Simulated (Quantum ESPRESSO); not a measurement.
# SiC (Moissanite 3C): potentials for phonons

Wanted: the same phonon run on SiC (Moissanite 3C) at several levels.

Calculated with Quantum ESPRESSO 7.5; DFT LDA, scalar-relativistic, plane waves, PseudoDojo norm-conserving pseudopotentials.

**What experiment says.**

“On melting of silicon carbide under pressure” (2012, arxiv:1210.3244) quotes from earlier work for SiC, 3C polytype (zincblende) (single crystals from silicon oxide and carbon black reaction at 2800 K, annealed in air): lattice constant a (a of cubic 3C-SiC starting crystals) 4.357 Å [Starting-material characterisation; no method, uncertainty or temperature given].

“Insight into the structural, elastic and electronic properties of a new orthorhombic 6O-SiC polytype” (2020, pmc:7200658) quotes from earlier work for SiC, cubic 3C zincblende (literature value): band gap (indirect gap) 2.4 eV [literature value; measurement temperature and method not stated]; Raman mode (TO) 796 cm⁻¹ at 300 K [natural crystal in rock pores].

“Infrared properties of SiC particles” (1999, arxiv:astro-ph/9903031) quotes from earlier work for SiC, 3C (beta, cubic zinc blende) (literature average; scatter up to 0.2): ε∞ (high-frequency dielectric constant) 6.49 [average of published experimental values; polytype label garbled in the row, 3C inferred …].

For SiC, 3C (zinc blende) (high-purity CVD 3C-SiC wafer, 292 K), “Optical properties of silicon carbide for astrophysical applications I. New laboratory infrared reflectance spectra and optical constants” (2008, arxiv:0803.1210) gives, by FTIR reflectance, classical dispersion analysis: infrared mode (TO at Gamma) about 797.5 cm⁻¹ [TO position from reflectance band and dispersion fit; imperfect surface polish].

Report form: the programs' logs are mostly left out.

## 1. The structure

The structure is cubic, space group F-43m (No. 216). The conventional cell has a = 4.358 Å, b = 4.358 Å, c = 4.358 Å, α = 90.00°, β = 90.00°, γ = 90.00°. Nearest to Si lie 4 C at 1.89 Å. C has 4 Si at 1.89 Å nearest. Farther neighbours are not listed.

Coordinates:

```cif
data_structure
_symmetry_space_group_name_H-M 'P 1'
_symmetry_Int_Tables_number 1
_cell_length_a 3.0816
_cell_length_b 3.0816
_cell_length_c 3.0816
_cell_angle_alpha 60.000
_cell_angle_beta 60.000
_cell_angle_gamma 60.000
_cell_volume 20.69
loop_
_atom_site_label
_atom_site_type_symbol
_atom_site_fract_x
_atom_site_fract_y
_atom_site_fract_z
_atom_site_occupancy
Si1 Si 0.00000 0.00000 0.00000 1
C2 C 0.25000 0.25000 0.25000 1
```

## 2. A probe with smearing

Before anything dear is run, a loose run with smearing shows whether this is a metal and how far the cell is from rest.

File probe.in:

```
&control
   calculation = 'scf'
   prefix = 'x'
   outdir = './tmp'
   pseudo_dir = './pseudo'
   tprnfor = .true.
   tstress = .true.
   verbosity = 'high'
/
&system
   ibrav = 0
   nat = 2
   ntyp = 2
   ecutwfc = 82.0
   occupations = 'smearing'
   smearing = 'gaussian'
   degauss = 0.01
/
&electrons
   conv_thr = 1.0d-07
   mixing_beta = 0.7
   electron_maxstep = 100
/
ATOMIC_SPECIES
 Si     28.0850  Si.upf
 C      12.0110  C.upf
CELL_PARAMETERS angstrom
     0.000000000    2.179000000    2.179000000
     2.179000000    0.000000000    2.179000000
     2.179000000    2.179000000    0.000000000
ATOMIC_POSITIONS crystal
 Si     0.000000000   0.000000000   0.000000000
 C      0.250000000   0.250000000   0.250000000
K_POINTS automatic
 8 8 8 0 0 0
```

Command:

```
$ OMP_NUM_THREADS=1 mpirun -n 4 pw.x -nk 4 -in probe.in > probe.out
```

Run time: 2.5 s. Hardware: 4 MPI ranks of Arm Neoverse V1, shared host.

Numbers from this step:

* volume per atom: 10.35 Å³
* pressure: -4.99 GPa
* gap on the k-mesh: 1.327 eV

A gap of 1.3 eV opens on this mesh, so the crystal is taken as an insulator; the start stands at -5.0 GPa.

## 3. Relaxing the cell and atoms

The relaxation runs at a cutoff a fifth above that of the response, since stress converges more slowly with the basis than frequencies do. Forces and stress are brought to rest with tight thresholds.

File relax.in:

```
&control
   calculation = 'vc-relax'
   prefix = 'x'
   outdir = './tmp'
   pseudo_dir = './pseudo'
   tprnfor = .true.
   tstress = .true.
   forc_conv_thr = 2.0d-05
   etot_conv_thr = 1.0d-07
   nstep = 40
/
&system
   ibrav = 0
   nat = 2
   ntyp = 2
   ecutwfc = 98
   occupations = 'fixed'
   nbnd = 6
/
&electrons
   conv_thr = 1.0d-11
   mixing_beta = 0.7
   electron_maxstep = 100
/
&ions
/
&cell
   press_conv_thr = 0.2
/
ATOMIC_SPECIES
 Si     28.0850  Si.upf
 C      12.0110  C.upf
CELL_PARAMETERS angstrom
     0.000000000    2.179000000    2.179000000
     2.179000000    0.000000000    2.179000000
     2.179000000    2.179000000    0.000000000
ATOMIC_POSITIONS crystal
 Si     0.000000000   0.000000000   0.000000000
 C      0.250000000   0.250000000   0.250000000
K_POINTS automatic
 10 10 10 0 0 0
```

Command:

```
$ OMP_NUM_THREADS=1 mpirun -n 4 pw.x -nk 4 -in relax.in > relax.out
```

Run time: 22 s. Hardware: 4 MPI ranks; 87 s of CPU time.

Step by step:

| step | energy less that of the first step (eV) | largest force (eV/Å) | pressure (GPa) | volume (Å³) |
| --- | --- | --- | --- | --- |
| 1 | 0.0000 | 0.0000 | -4.89 | 20.69 |
| 2 | -0.0070 | 0.0000 | 0.61 | 20.18 |
| 3 | -0.0071 | 0.0000 | -0.02 | 20.24 |
| 4 | -0.0071 | 0.0000 | 0.00 | 20.23 |
| 5 | -0.0071 | 0.0000 | 0.00 | 20.23 |

| conventional cell, symmetrised | before | after | change |
| --- | --- | --- | --- |
| a (Å) | 4.358 | 4.326 | -0.7 % |
| b (Å) | 4.358 | 4.326 | -0.7 % |
| c (Å) | 4.358 | 4.326 | -0.7 % |
| volume (Å³/atom) | 10.35 | 10.12 | -2.2 % |

Final coordinates:

```cif
data_structure
_symmetry_space_group_name_H-M 'P 1'
_symmetry_Int_Tables_number 1
_cell_length_a 3.0587
_cell_length_b 3.0587
_cell_length_c 3.0587
_cell_angle_alpha 60.000
_cell_angle_beta 60.000
_cell_angle_gamma 60.000
_cell_volume 20.23
loop_
_atom_site_label
_atom_site_type_symbol
_atom_site_fract_x
_atom_site_fract_y
_atom_site_fract_z
_atom_site_occupancy
Si1 Si 0.00000 0.00000 0.00000 1
C2 C 0.25000 0.25000 0.25000 1
```

The last row of the table of steps is pw.x's closing run on a basis chosen anew for the final cell, so its energy can jump.

This step gave:

```
volume per atom   : 10.12 Å³
pressure          : 0.004 GPa
gap on the k-mesh : 1.311 eV
```

The volume changes by -2.2 % from the cell with which this run began.

## 4. Self-consistent run for the response

The response is built on this ground state, so it is converged far tighter than an energy would need. With a gap, occupations are fixed, which also allows the response to an electric field.

File scf.in:

```
&control
   calculation = 'scf'
   prefix = 'x'
   outdir = './tmp'
   pseudo_dir = './pseudo'
   tprnfor = .true.
   tstress = .true.
/
&system
   ibrav = 0
   nat = 2
   ntyp = 2
   ecutwfc = 82.0
   occupations = 'fixed'
   nbnd = 6
/
&electrons
   conv_thr = 1.0d-12
   mixing_beta = 0.7
   electron_maxstep = 100
/
ATOMIC_SPECIES
 Si     28.0850  Si.upf
 C      12.0110  C.upf
CELL_PARAMETERS angstrom
     0.000000000    2.162793319    2.162793319
     2.162793319    0.000000000    2.162793319
     2.162793319    2.162793319    0.000000000
ATOMIC_POSITIONS crystal
 Si     0.000000000   0.000000000   0.000000000
 C      0.250000000   0.250000000   0.250000000
K_POINTS automatic
 10 10 10 0 0 0
```

Command:

```
$ OMP_NUM_THREADS=1 mpirun -n 4 pw.x -nk 4 -in scf.in > scf.out
```

Elapsed: 6 s, on 4 MPI ranks; 24 s of CPU time.

Numbers from this step:

* pressure: -0.06900 GPa
* gap on the k-mesh: 1.310 eV

The cell stands at -0.069 GPa, close enough for phonons.

## 5. Zone-centre response

At q = 0 one unit cell holds all displacements; symmetry groups them into irreducible representations that are solved one by one. The response to a field gives ε∞ and the Born charges, which polar modes need.

File ph.in:

```
phonons
&inputph
   prefix = 'x'
   outdir = './tmp'
   fildyn = 'g.dyn'
   tr2_ph = 1.0d-18
   epsil = .true.
/
0.000000000000 0.000000000000 0.000000000000
```

Command:

```
$ OMP_NUM_THREADS=1 mpirun -n 4 ph.x -nk 4 -in ph.in > ph.out
```

Wall time 41 s (4 MPI ranks).

This step gave:

```yaml
miss_of_the_charge_sum_rule: 0.007370 e
largest_acoustic_frequency_at_the_zone_centre_before_the_sum_rule: 0.72 cm⁻¹
highest_optical_zone_centre_mode_no_lo_to_term: 798.1 cm⁻¹
lowest_optical_zone_centre_mode: 798.1 cm⁻¹
mean_high_frequency_dielectric_constant: 6.908
largest_born_charge_in_size_third_of_the_trace: 2.728 e
```

Born charge (rows field, columns displacement), before the sum rule (e), principal values of the symmetric part by kind of site:

| atom | atoms with these values | low | middle | high | mean |
| --- | --- | --- | --- | --- | --- |
| Si1 | 1 | 2.72 | 2.72 | 2.72 | 2.72 |
| C2 | 1 | -2.73 | -2.73 | -2.73 | -2.73 |

In full for C2:

```
-2.73  0.00  0.00
 0.00 -2.73  0.00
 0.00  0.00 -2.73
```

High-frequency dielectric tensor:

```
6.91 0.00 0.00
0.00 6.91 0.00
0.00 0.00 6.91
```

The acoustic modes at Γ come out as far as 0.7 cm⁻¹ from zero, where they should vanish, a small numerical error; the Born charges miss their sum rule by 0.0074 e, which is good.

## 6. Modes with the sum rule

A rigid shift of the crystal must cost nothing, but grids and finite bases break this; the acoustic sum rule is imposed before the matrix is diagonalised again. With Born charges the intensities follow, and the static dielectric tensor.

File dynmat.in:

```
&input
   fildyn = 'g.dyn'
   asr = 'simple'
   fileig = 'dynmat.eig'
   lperm = .true.
/
```

Command:

```
$ dynmat.x -in dynmat.in > dynmat.out
```

The job ended after 0.45 s (1 thread).

This step gave:

* mean static dielectric constant: 10.27

Unit eigenvectors of the mass-weighted matrix after the sum rule; no LO-TO term. Modes at Γ, with each element's share of the kinetic energy:

| mode | frequency (cm⁻¹) | symmetry | Si % | C % |
| --- | --- | --- | --- | --- |
| 1 | 0.0 | acoustic | 70 | 30 |
| 2 | 0.0 | acoustic | 70 | 30 |
| 3 | 0.0 | acoustic | 70 | 30 |
| 4 | 798.1 | T2 | 30 | 70 |
| 5 | 798.1 | T2 | 30 | 70 |
| 6 | 798.1 | T2 | 30 | 70 |

Displacements in mode 6 (798.1 cm⁻¹), the largest set to 1:
```
Si1 -0.43  0.07  0.00
C2   1.00 -0.17  0.00
```

Degenerate modes summed, no LO-TO term. Infrared lines, with heights relative to the strongest:

| position (cm⁻¹) | lines merged | label | IR intensity, relative |
| --- | --- | --- | --- |
| 798 | 3 | T2 | 100 |

Static dielectric tensor (ions relaxed, fixed cell):

```
10.27  0.00  0.00
 0.00 10.27  0.00
 0.00  0.00 10.27
```

The rule moves no optical mode by more than 0.1 cm⁻¹.

## 7. The LO-TO splitting (1 0 0)

A longitudinal polar mode sets up a macroscopic field that stiffens it; the term hangs on the direction from which q goes to zero.

File dynmat.in:

```
&input
   fildyn = 'g.dyn'
   asr = 'simple'
   fileig = 'dynmat.eig'
   q(1) = 1.0
   q(2) = 0.0
   q(3) = 0.0
/
```

Command:

```
$ dynmat.x -in dynmat.in > dynmat.out
```

It took 0.45 s on 1 thread.

Read from the output:

```yaml
highest_mode_moved_by_the_lo_to_term: 973.4 cm⁻¹
```

Zone-centre frequencies as printed; negative means imaginary. Modes:

| mode | frequency (cm⁻¹) |
| --- | --- |
| 1 | 0 |
| 2 | 0 |
| 3 | 0 |
| 4 | 798.1 |
| 5 | 798.1 |
| 6 | 973.4 |

The field moves one mode, from 798 to 973 cm⁻¹; the others stay.

## 8. Relaxing the cell and atoms, LDA, GBRV ultrasoft

Each level has its own equilibrium cell, and frequencies belong to that cell.

The potential files change with the level, under the same file names as before.

This step: DFT LDA, scalar-relativistic, plane waves, GBRV ultrasoft pseudopotentials (Quantum ESPRESSO 7.5).

relax.in, as its differences from that of step 3:

```diff
@@ -15,3 +15,4 @@
    ntyp = 2
-   ecutwfc = 98
+   ecutwfc = 54
+   ecutrho = 324.0
    occupations = 'fixed'
@@ -33,5 +34,5 @@
 CELL_PARAMETERS angstrom
-     0.000000000    2.179000000    2.179000000
-     2.179000000    0.000000000    2.179000000
-     2.179000000    2.179000000    0.000000000
+     0.000000000    2.162793319    2.162793319
+     2.162793319    0.000000000    2.162793319
+     2.162793319    2.162793319    0.000000000
 ATOMIC_POSITIONS crystal
```

Command:

```
$ OMP_NUM_THREADS=1 mpirun -n 4 pw.x -nk 4 -in relax.in > relax.out
```

Wall time 8.5 s (4 MPI ranks).

Little changed from the start: no atom moved by 0.005 Å and no cell edge by 0.1 %.

Numbers from this step:

```yaml
volume_per_atom: 10.14 Å³
pressure: 0 GPa
gap_on_the_k_mesh: 1.301 eV
```

The volume changes by +0.2 % from the cell with which this run began.

## 9. Self-consistent run for the response, LDA, GBRV ultrasoft

scf.in, as its differences from that of step 4:

```diff
@@ -12,3 +12,4 @@
    ntyp = 2
-   ecutwfc = 82.0
+   ecutwfc = 45.0
+   ecutrho = 270.0
    occupations = 'fixed'
@@ -25,5 +26,5 @@
 CELL_PARAMETERS angstrom
-     0.000000000    2.162793319    2.162793319
-     2.162793319    0.000000000    2.162793319
-     2.162793319    2.162793319    0.000000000
+     0.000000000    2.164425030    2.164425030
+     2.164425030    0.000000000    2.164425030
+     2.164425030    2.164425030    0.000000000
 ATOMIC_POSITIONS crystal
```

Command:

```
$ OMP_NUM_THREADS=1 mpirun -n 4 pw.x -nk 4 -in scf.in > scf.out
```

Run time: 2.3 s. Hardware: 4 MPI ranks.

Numbers from this step:

| Property | Result |
| --- | --- |
| pressure | -0.1050 GPa |

## 10. Zone-centre response, LDA, GBRV ultrasoft

It starts from a fresh copy of the ground state of step 9.

ph.in is that of step 5.

Command:

```
$ OMP_NUM_THREADS=1 mpirun -n 4 ph.x -nk 4 -in ph.in > ph.out
```

The job ended after 16 s (4 MPI ranks).

This step gave:

```
miss of the charge sum rule                                       : 0.008430 e
largest acoustic frequency at the zone centre before the sum rule : -6.45 cm⁻¹
mean high-frequency dielectric constant                           : 6.955
largest Born charge in size (third of the trace)                  : 2.736 e
```

Born charge (rows field, columns displacement), before the sum rule (e), principal values of the symmetric part by kind of site:

| atom | atoms with these values | low | middle | high | mean |
| --- | --- | --- | --- | --- | --- |
| Si1 | 1 | 2.73 | 2.73 | 2.73 | 2.73 |
| C2 | 1 | -2.74 | -2.74 | -2.74 | -2.74 |

In full for C2:

```
-2.74  0.00  0.00
 0.00 -2.74  0.00
 0.00  0.00 -2.74
```

The acoustic modes at Γ come out as far as 6.5 cm⁻¹ from zero, where they should vanish, a small numerical error; the Born charges miss their sum rule by 0.0084 e, which is good.

## 11. Zone-centre analysis, LDA, GBRV ultrasoft

File dynmat.in:

```
&input
   fildyn = 'g.dyn'
   asr = 'simple'
   fileig = 'dynmat.eig'
   lperm = .true.
/
```

Command:

```
$ dynmat.x -in dynmat.in > dynmat.out
```

It took 0.45 s on 1 thread.

Read from the output:

```yaml
highest_optical_zone_centre_mode_no_lo_to_term: 798.2 cm⁻¹
lowest_optical_zone_centre_mode: 798.2 cm⁻¹
mean_static_dielectric_constant: 10.33
```

Unit eigenvectors of the mass-weighted matrix after the sum rule; no LO-TO term. Modes at Γ, with each element's share of the kinetic energy:

| mode | frequency (cm⁻¹) | symmetry | Si % | C % |
| --- | --- | --- | --- | --- |
| 1 | 0.0 | acoustic | 70 | 30 |
| 2 | 0.0 | acoustic | 70 | 30 |
| 3 | 0.0 | acoustic | 70 | 30 |
| 4 | 798.2 | T2 | 30 | 70 |
| 5 | 798.2 | T2 | 30 | 70 |
| 6 | 798.2 | T2 | 30 | 70 |

With LDA and GBRV ultrasoft the highest optical mode lies at 798 cm⁻¹, +0.0 % from the first level, in a cell 0.2 % larger.

## 12. The LO-TO splitting (0 0 1)

File dynmat.in:

```
&input
   fildyn = 'g.dyn'
   asr = 'simple'
   fileig = 'dynmat.eig'
   q(1) = 0.0
   q(2) = 0.0
   q(3) = 1.0
/
```

Command:

```
$ dynmat.x -in dynmat.in > dynmat.out
```

The job ended after 0.45 s (1 thread).

Read from the output:

```
highest mode moved by the LO-TO term : 973.0 cm⁻¹
```

Zone-centre frequencies as printed; negative means imaginary. Modes:

| mode | frequency (cm⁻¹) |
| --- | --- |
| 1 | 0 |
| 2 | 0 |
| 3 | 0 |
| 4 | 798.2 |
| 5 | 798.2 |
| 6 | 973 |

The field moves one mode, from 798 to 973 cm⁻¹; the others stay.

## 13. All levels side by side

Simple sum rule. Levels:

| functional | potentials | ecutwfc (Ry) | k mesh | volume (Å³/atom) | pressure (GPa) | gap (eV) | optical mode 1 (cm⁻¹) | optical mode 2 (cm⁻¹) | optical mode 3 (cm⁻¹) | mean ε∞ | CPU time (s) |
| --- | --- | --- | --- | --- | --- | --- | --- | --- | --- | --- | --- |
| LDA | PseudoDojo norm-conserving | 82 | 10x10x10 | 10.12 | -0.07 | 1.31 | 798.1 | 798.1 | 798.1 | 6.908 | 186.5 |
| LDA | GBRV ultrasoft | 45 | 10x10x10 | 10.14 | -0.11 | 1.301 | 798.2 | 798.2 | 798.2 | 6.955 | 74 |

## 14. Outcome

- space group after relaxation: F-43m
- volume per atom: 10.1 Å³
- gap on the k-mesh: 1.31 eV
- highest optical zone-centre mode (no LO-TO term): 798.1 cm⁻¹
- highest mode moved by the LO-TO term: 973.4 cm⁻¹
- mean high-frequency dielectric constant: 6.91
- largest Born charge in size (third of the trace): 2.73 e
- mean static dielectric constant: 10.3
- imaginary optical modes at the zone centre, first level (no q mesh in this session): none
- highest listed optical mode, LDA with PseudoDojo NC: 798.1 cm⁻¹
- highest listed optical mode, LDA with GBRV ultrasoft: 798.2 cm⁻¹

In words: Counted from their means, the levels span 0.2 % in volume and 0.0 % in the highest listed mode, with one functional throughout. Left out of this account: PBE with PseudoDojo NC, since it is gradient-corrected and no frozen-mode check or second program bears its response out. What is said of the levels holds for those shown. At the LDA level the optical modes of SiC (Moissanite 3C) at the zone centre (no LO-TO term) lie at 798 cm⁻¹. Along the directions run, the highest mode that the macroscopic field moves lies at 973 cm⁻¹. Lattice motion raises the mean dielectric constant from 6.908 to 10.27. The Lyddane-Sachs-Teller relation holds: (ωLO/ωTO)² is 1.49 and ε₀/ε∞ is 1.49. These are harmonic frequencies at zero temperature: anharmonic shifts and linewidths and thermal expansion are left out. The LDA runs differ in the fit of the correlation energy, Perdew-Zunger in some and Perdew-Wang in others.

Calculation against experiment:

| quantity | measured | LDA PseudoDojo norm-conserving, Quantum ESPRESSO | LDA GBRV ultrasoft, Quantum ESPRESSO |
| --- | --- | --- | --- |
| lattice constant a (Å) | 4.357 | 4.326 (-0.7 %) | 4.329 (-0.6 %) |
| band gap (gap on the k-mesh) (eV) | 2.4 | 1.31 (-1.09 eV) | 1.30 (-1.10 eV) |
| ε∞ (mean of the tensor) | 6.49 | 6.91 (+6.4 %) | 6.96 (+7.2 %) |
| Raman mode, TO (cm⁻¹) | 796 | 798 (+0.3 %) | 798 (+0.3 %) |
| infrared mode, TO at Gamma (cm⁻¹) | 797.5 | 798 (+0.1 %) | 798 (+0.1 %) |

Measured values from arxiv:1210.3244 (2012), pmc:7200658 (2020), arxiv:astro-ph/9903031 (1999) and arxiv:0803.1210 (2008).

**Verdict.** The lattice constant a is off by -0.7 % at LDA PseudoDojo norm-conserving, Quantum ESPRESSO: fair agreement. The band gap is off by -1.09 eV at LDA PseudoDojo norm-conserving, Quantum ESPRESSO. Local and semilocal functionals usually give gaps below the measured ones. The computed gap is read on a k-mesh, which can miss the band edges. Zero-point and thermal motion shift the measured gap. The ε∞ is off by +6.4 % at LDA PseudoDojo norm-conserving, Quantum ESPRESSO: good agreement. The Raman mode is off by +0.3 % at LDA PseudoDojo norm-conserving, Quantum ESPRESSO: good agreement. The infrared mode is off by +0.1 % at LDA PseudoDojo norm-conserving, Quantum ESPRESSO: good agreement. The grades are ours: good and fair within 0.7 and 1.5 % for the lattice constant a, 7 and 18 % for the ε∞, 3 and 7 % for the Raman mode and 3 and 7 % for the infrared mode. Zero-point motion and thermal expansion (measured at up to 300 K) are not in the computed lattice constants, Raman mode and infrared mode.

[Host names and launcher messages were left out of these logs when they were recorded.]

[Logs are printed without paths, hosts, clocks, repeated set-up lines and the standing remarks that a program may print on its own settings, such as how far it seeks lower states.]

[Hosts, paths, dates, database ids (printed as entryN), source tags and the programs' standing remarks are cut or masked in the printed files.]
